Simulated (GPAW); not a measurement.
**S K ELNES/XANES of CaS (Oldhamite, Fm-3m) from DFT**

How does the S K edge of CaS (Oldhamite, Fm-3m) move when the bonds are compressed or stretched?

Main program and level: GPAW 26.7.0; X-ray absorption from dipole matrix elements to empty bands, plane-wave PAW PBE.

The database entry behind the starting cell differs from later determinations by our own check (0.1 to 0.3 % short, probably kX units), so it need not match the best structure at ambient conditions.

## (1) The structure

The structure is cubic, space group Fm-3m (No. 225). The conventional cell has a = 5.686 Å, b = 5.686 Å, c = 5.686 Å, α = 90.00°, β = 90.00°, γ = 90.00°. Ca has 6 S at 2.84 Å nearest. Nearest to S lie 6 Ca at 2.84 Å. Farther neighbours and most contacts between anions are not listed.

## (2) Ground state of the crystal

The ground state comes first: it tells whether the system has a gap, which decides how the excited electron is treated.

Input file scf.py:

```python
import numpy as np
from ase import Atoms
from ase.parallel import parprint, paropen
from gpaw import GPAW, PW, FermiDirac, Mixer, MixerDif, setup_paths
from gpaw.test import gen
setup_paths.insert(0, '.')
gen('S', name='nch1s', xcname='PBE', corehole=(1, 0, 0), write_xml=True)
from gpaw.mpi import world
world.barrier()

atoms = Atoms('CaS',
    cell=[[0, 2.843, 2.843],
     [2.843, 0, 2.843],
     [2.843, 2.843, 0]],
    scaled_positions=[[0, 0, 0],
     [0.5, 0.5, 0.5]],
    pbc=True)
atoms.calc = calc = GPAW(legacy_gpaw=True, mode=PW(430), xc='PBE', setups={1: 'nch1s'},
    kpts={'size': (8, 8, 8), 'gamma': True}, occupations=FermiDirac(0.05),
    charge=0, mixer=Mixer(0.1, 5, 50), maxiter=150,
    convergence={'density': 0.0001}, txt='scf.txt')
energy = atoms.get_potential_energy() + calc.get_reference_energy()
ef = calc.get_fermi_level()
out = dict(energy=energy, fermi=ef, forces=atoms.get_forces().tolist())
parprint(f'all-electron energy {energy:.4f} eV, Fermi level {ef:.4f} eV')
ev = np.array([[calc.get_eigenvalues(k, s) for k in range(len(calc.get_ibz_k_points()))] for s in range(calc.get_number_of_spins())])
out['homo'], out['lumo'], out['counts'] = ev[ev < ef].max(), ev[ev > ef].min(), sorted(set((ev < ef).sum((0, 2)).tolist()))
out['filled'] = (ev[:, 0] < ef).sum(1).tolist()
import json
with paropen('out.json', 'w') as f:
    json.dump(out, f)
```

On the command line:

```console
OMP_NUM_THREADS=1 mpirun -n 2 gpaw python scf.py
```

Numbers of over 12 decimals in the logs are rounded to 6 here.

The program printed:

```text
Input parameters:
  convergence: {density: 0.0001}
  kpts: {gamma: True,
         size: (8, 8, 8)}
  maxiter: 150
  mixer: {backend: pulay,
          beta: 0.1,
          method: separate,
          nmaxold: 5,
          weight: 50}
  mode: {ecut: 430.0,
         name: pw}
  occupations: {fixmagmom: False,
                name: fermi-dirac,
                width: 0.05}
  setups: {1: nch1s}
  xc: PBE

Initialize ...

[... PAW data sets ...]

Reference energy: -29368.489431  # eV

Spin-paired calculation

[... convergence settings ...]
Symmetries present (total): 48
  [... symmetry matrices ...]

512 k-points: 8 x 8 x 8 Monkhorst-Pack grid + [1/16,1/16,1/16]
29 k-points in the irreducible part of the Brillouin zone
       k-points in crystal coordinates                weights
   0:     0.00000000    0.00000000    0.00000000          1/512
   1:     0.12500000    0.12500000    0.00000000          6/512
   2:     0.12500000    0.12500000    0.12500000          8/512
   3:     0.25000000    0.12500000    0.12500000         12/512
   4:     0.25000000    0.25000000    0.00000000          6/512
   5:     0.25000000    0.25000000    0.12500000         24/512
   6:     0.25000000    0.25000000    0.25000000          8/512
   7:     0.37500000    0.25000000   -0.37500000         24/512
   8:     0.37500000    0.25000000    0.12500000         24/512
   9:     0.37500000    0.25000000    0.25000000         24/512
          ...
  28:     0.50000000    0.50000000    0.50000000          4/512

Wave functions: Plane wave expansion
  Cutoff energy: 430.000 eV
  Number of coefficients (min, max): 912, 950
  Pulay-stress correction: 0.000000 eV/Ang^3 (de/decut=0.000000)
  Using FFTW library
  Wavefunction extrapolation:
    Improved wavefunction reuse through dual PAW basis

Occupation numbers: Fermi-Dirac:
  width: 0.0500  # eV

Eigensolver
   Davidson(niter=2)

Densities:
  Coarse grid: 20*20*20 grid
  Fine grid: 40*40*40 grid
  Total Charge: 0.000000

Density mixing:
  Method: separate
  Backend: pulay
  Linear mixing parameter: 0.1
  old densities: 5
  Width of damping distribution: 1.1
  Damping of long wavelength oscillations: 50

[... Hamiltonian set-up ...]
Number of atoms: 2
Number of atomic orbitals: 9
Number of bands in calculation: 9
Number of valence electrons: 16
Bands to converge: occupied

... initialized

Initializing position-dependent things.

Density initialized from atomic densities
Creating initial wave functions:
  9 bands from LCAO basis set

                S

       Ca

Atomic positions and initial magnetic moments

Positions:
   0 Ca     0.000000    0.000000    0.000000    ( 0.0000,  0.0000,  0.0000)
   1 S      2.843000    2.843000    2.843000    ( 0.0000,  0.0000,  0.0000)

Unit cell:
           periodic     x           y           z      points  spacing
  1. axis:    yes    0.000000    2.843000    2.843000    20     0.1641
  2. axis:    yes    2.843000    0.000000    2.843000    20     0.1641
  3. axis:    yes    2.843000    2.843000    0.000000    20     0.1641

  Lengths:   4.020609   4.020609   4.020609
  Angles:   60.000000  60.000000  60.000000

Effective grid spacing dv^(1/3) = 0.1791

iter:   1   -10.406455
iter:   2   -10.427726   -0.77  -1.10
iter:   3   -10.385515   -1.16  -1.22
iter:   4   -10.478821   -1.25  -1.41
iter:   5   -10.435255   -2.46  -1.71
iter:   6   -10.428661   -3.01  -2.05
iter:   7   -10.430042c  -4.28  -2.51
iter:   8   -10.428370c  -3.37  -2.42
iter:   9   -10.428410c  -4.41  -3.75
iter:  10   -10.428414c  -5.23  -3.52
iter:  11   -10.428420c  -5.76  -3.47
iter:  12   -10.428428c  -6.09  -3.38
iter:  13   -10.428427c  -6.95  -3.31
[...]
iter:  19   -10.428400c  -5.37  -3.75
iter:  20   -10.428405c  -6.02  -3.81
iter:  21   -10.428402c  -6.45  -3.78
iter:  22   -10.428404c  -5.97  -4.17c
iter:  23   -10.428403c  -7.37  -4.01c
iter:  24   -10.428402c  -6.60  -4.25c
iter:  25   -10.428402c  -8.07c -4.57c

Converged after 25 iterations.

Dipole moment: (0.000000, -0.000000, -0.000000) |e|*Ang

Energy contributions relative to reference atoms: (reference = -29368.489431)

Kinetic:        +11.050163
Potential:       -8.924187
External:        +0.000000
XC:             -12.018394
Entropy (-ST):   -0.000000
Local:           -0.535985
SIC:             +0.000000
--------------------------
Free energy:    -10.428402
Extrapolated:   -10.428402

Showing only first 2 kpts
 Kpt  Band  Eigenvalues  Occupancy
  0     6      4.22994    2.00000
  0     7      4.22994    2.00000
  0     8      8.41419    0.00000

  1     6      4.03022    2.00000
  1     7      4.03023    2.00000
  1     8      8.84426    0.00000

Fermi level: 5.66168

Gap: 2.374 eV
Transition (v -> c):
  (s=0, k=0, n=7, [0.00, 0.00, 0.00]) -> (s=0, k=24, n=8, [0.50, 0.50, 0.00])
Direct/indirect transitions are different
Direct gap: 3.185 eV
Transition at: (s=0, k=24, n=7, [0.50, 0.50, 0.00])

Forces in eV/Ang:
  0 Ca   -0.00000   -0.00000   -0.00000
  1 S     0.00000    0.00000    0.00000
Scalar-relativistic atomic PBE calculation for S (Sulfur, Z=16)
Core hole in 1s state (1s occupation: 2.0)
450 radial gridpoints.
|------------------------------------------------|
|------------------------------------------------|
[... the atom generator's iteration count ...]

Energy contributions:
-------------------------
Kinetic:     +400.475044
XC:           -25.464799
Potential:   -774.020431
-------------------------
Total:       -399.010186

state      eigenvalue         ekin         rmax
-----------------------------------------------
1s^2.0 :   -88.400017   122.217219        0.063
2s^2.0 :    -7.779192    18.562705        0.388
2p^6.0 :    -5.751522    17.633089        0.326
3s^2.0 :    -0.634076     2.729428        1.412
3p^4.0 :    -0.257545     1.914451        1.605
-----------------------------------------------
(units: Bohr and Hartree)

Generating PAW setup
Kinetic energy of the core from tauc = 388.45302198035
Cutoffs:
rc(s)=1.840
rc(p)=1.850
rc(d)=1.700
rc(vbar)=1.720
rc(comp)=1.430
rc(nct)=1.850

Kinetic energy of the core states: 387.358382
Charge: 0.0
Core electrons: 10.0
Valence electrons: 6.0
Pseudo-core charge: 0.058697
Shape function alpha=4.890
Pseudo-electron charge 6.443685
state    eigenvalue         norm
--------------------------------
3s(2) :    -0.634076     1.192540
*s    :     0.365924
3p(4) :    -0.257545     0.999977
*p    :     0.742455
*d    :     0.000000
--------------------------------

Diagonalizing with gridspacing h=0.050

state   all-electron     PAW
-------------------------------
3s:      -0.634076    -0.634693
3p:      -0.257545    -0.257957
*d:                    0.042231
*f:                    0.074234
-------------------------------
all-electron energy -29378.9178 eV, Fermi level 5.6617 eV
```

Run time: 5.9 s. Hardware: 2 MPI ranks of Arm Neoverse V2, shared host; peak memory 0.16 GiB; 12 s of CPU time.

The mesh shows a gap of 2.37 eV, so the hole is first treated in a charged cell, without the excited electron.

## (3) Reference energy of the supercell

The photon energy needs a difference of total energies, so the cell and mesh of the coming hole run are first run without a hole.

scf.py: that of step 2 with these lines changed.

```diff
@@ -10,11 +10,17 @@
 
-atoms = Atoms('CaS',
-    cell=[[0, 2.843, 2.843],
-     [2.843, 0, 2.843],
-     [2.843, 2.843, 0]],
+atoms = Atoms('Ca4S4',
+    cell=[[0, 0, 5.686],
+     [5.686, 0, 0],
+     [0, 5.686, 0]],
     scaled_positions=[[0, 0, 0],
-     [0.5, 0.5, 0.5]],
+     [0, 0.5, 0.5],
+     [0.5, 0.5, 0],
+     [0.5, 0, 0.5],
+     [0.5, 0.5, 0.5],
+     [0.5, 0, 0],
+     [0, 0, 0.5],
+     [0, 0.5, 0]],
     pbc=True)
-atoms.calc = calc = GPAW(legacy_gpaw=True, mode=PW(430), xc='PBE', setups={1: 'nch1s'},
-    kpts={'size': (8, 8, 8), 'gamma': True}, occupations=FermiDirac(0.05),
+atoms.calc = calc = GPAW(legacy_gpaw=True, mode=PW(430), xc='PBE', setups={4: 'nch1s'},
+    kpts={'size': (3, 3, 3), 'gamma': True}, occupations=FermiDirac(0.02),
     charge=0, mixer=Mixer(0.1, 5, 50), maxiter=150,
```

The program printed:

```text
Input parameters:
  convergence: {density: 0.0001}
  kpts: {gamma: True,
         size: (3, 3, 3)}
  maxiter: 150
  mixer: {backend: pulay,
          beta: 0.1,
          method: separate,
          nmaxold: 5,
          weight: 50}
  mode: {ecut: 430.0,
         name: pw}
  occupations: {fixmagmom: False,
                name: fermi-dirac,
                width: 0.02}
  setups: {4: nch1s}
  xc: PBE

Initialize ...

[...]
3s(2) :    -0.634076     1.192540
*s    :     0.365924
3p(4) :    -0.257545     0.999977
*p    :     0.742455
*d    :     0.000000
--------------------------------

Diagonalizing with gridspacing h=0.050

state   all-electron     PAW
-------------------------------
3s:      -0.634076    -0.634693
3p:      -0.257545    -0.257957
*d:                    0.042231
*f:                    0.074234
-------------------------------
all-electron energy -117515.6556 eV, Fermi level 5.7118 eV
[key lines of the parts left out:]
Converged after 20 iterations.
Dipole moment: (-0.000000, -0.000000, -0.000000) |e|*Ang
Free energy:    -41.698758
Fermi level: 5.71176
```

Elapsed: 11 s, on 2 MPI ranks; peak memory 0.21 GiB; 22 s of CPU time.

Reference energy: -117515.656 eV with the cores included.

[end of part 1 of 3]

[Banner, clock and machine lines of the logs are left out without a mark of their own.]

[Logs are printed without paths, hosts, clocks, repeated set-up lines and the standing remarks that a program may print on its own settings, such as how far it seeks lower states.]

[Hosts, paths, dates, database ids (printed as entryN), source tags and the programs' standing remarks are cut or masked in the printed files.]

[Lists of maxima count a maximum above −3 eV only where it reaches 4 % of the highest in the window and stands out from its surroundings by 2 % of it (1.5 % where it reaches 55 %); shoulders and weaker maxima are passed over, and of the rest the first, up to two pre-edge ones and the few strongest are named.]
